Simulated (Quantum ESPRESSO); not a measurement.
# Ta: vibrational entropy S against temperature, fitted and tested on a withheld row

System: Ta, 1 Ta in the cell, space group Im-3m. Cell as run: a = 2.810, b = 2.810, c = 2.810 Å, angles 109.5, 109.5, 109.5°, 1 atoms. From the study “Ta (Im-3m): electron-phonon coupling”.

Method: DFT LDA, scalar-relativistic, plane waves, PseudoDojo norm-conserving pseudopotentials (Quantum ESPRESSO 7.5). Settings shared by all rows: cutoff 58 Ry, 16×16×16 k-mesh, Marzari-Vanderbilt occupations, smearing width 0.02 Ry, 4×4×4 q-mesh, acoustic sum rule “crystal”, DOS mesh 20×20×20. These are harmonic frequencies at zero temperature: anharmonic shifts and linewidths and thermal expansion are left out. Spin-orbit coupling is left out, which can matter for the heavy elements here.

Harmonic thermodynamic functions per atom, summed over the density of states scaled to three modes an atom; melting is ignored.

Results; the value marked ? is withheld:

```csv
temperature (K),vibrational entropy S (J/mol-atom/K)
0,0.00
50,5.82
100,16.93
200,32.20
300,41.91
400,?
500,54.44
600,58.96
700,62.78
800,66.10
900,69.02
1000,71.64
```

What vibrational entropy S should the row at temperature = 400 K hold? Fit a suitable law to the other rows.

**Law.** At high temperature the harmonic entropy is S = 3R [ln(T/θ₀) + 1] + b/T², with kθ₀ the geometric mean of ħω, so S − 3R ln T is a straight line in 1/T² (3R = 24.943 J/(mol K), T in K). Only rows from 300 K up are used. In symbols, S − 3R ln T = c0 + c1 (10⁴/T²), with vibrational entropy S in J/mol-atom/K.

**Fit.** Least squares on 7 rows: the means are 0.0338953 for 10⁴/T² and -100.588 for S − 3R ln T; the sums about the means are Sxx = 0.00758787 and Sxy = 0.022283. So c1 = Sxy/Sxx = 2.9367 and c0 = -100.588 − c1 × 0.0338953 = -100.688.

```csv
temperature (K),10⁴/T²,S − 3R ln T,computed,fit,computed − fit
300,0.11111,-100.3617,41.91,41.910,0.000
500,0.04,-100.5735,54.44,54.443,-0.003
600,0.027778,-100.6012,58.96,58.955,0.005
700,0.020408,-100.6262,62.78,62.778,0.002
800,0.015625,-100.6369,66.10,66.095,0.005
900,0.012346,-100.6549,69.02,69.023,-0.003
1000,0.01,-100.6629,71.64,71.644,-0.004
```

The intercept is 3R (1 − ln θ₀), so θ₀ = exp(1 − c0/3R) = 154 K, or 107 cm⁻¹.

**Prediction.** At temperature = 400 K, 10⁴/T² = 0.0625, the fit gives S − 3R ln T = -100.5045, so the law predicts 48.943 J/mol-atom/K. The computed value is 48.94 J/mol-atom/K, within one unit of its last digit of the prediction. The row lies between fitted rows, so this is an interpolation.

Measured cost of this study's runs, whether or not they are used above (LDA, Ta, 1 atom, k-mesh 16×16×16, cutoff 58 Ry, q-mesh 4×4×4), on shared hosts:

| program | run | hardware | wall time |
| --- | --- | --- | --- |
| Quantum ESPRESSO's ph.x | phonons by linear response | 4 MPI ranks of Arm Neoverse V1 | 24 min |
| Quantum ESPRESSO's matdyn.x | phonon density of states, Eliashberg function | 1 thread of Arm Neoverse V1 | 31 s |

Each time is that of one step. Some steps read the files of earlier runs, which need not all be listed here.

[Host names and launcher messages were left out of these logs when they were recorded.]

[Logs are printed without paths, hosts, clocks, repeated set-up lines and the standing remarks that a program may print on its own settings, such as how far it seeks lower states.]

[Hosts, paths, dates, database ids (printed as entryN), source tags and the programs' standing remarks are cut or masked in the printed files.]
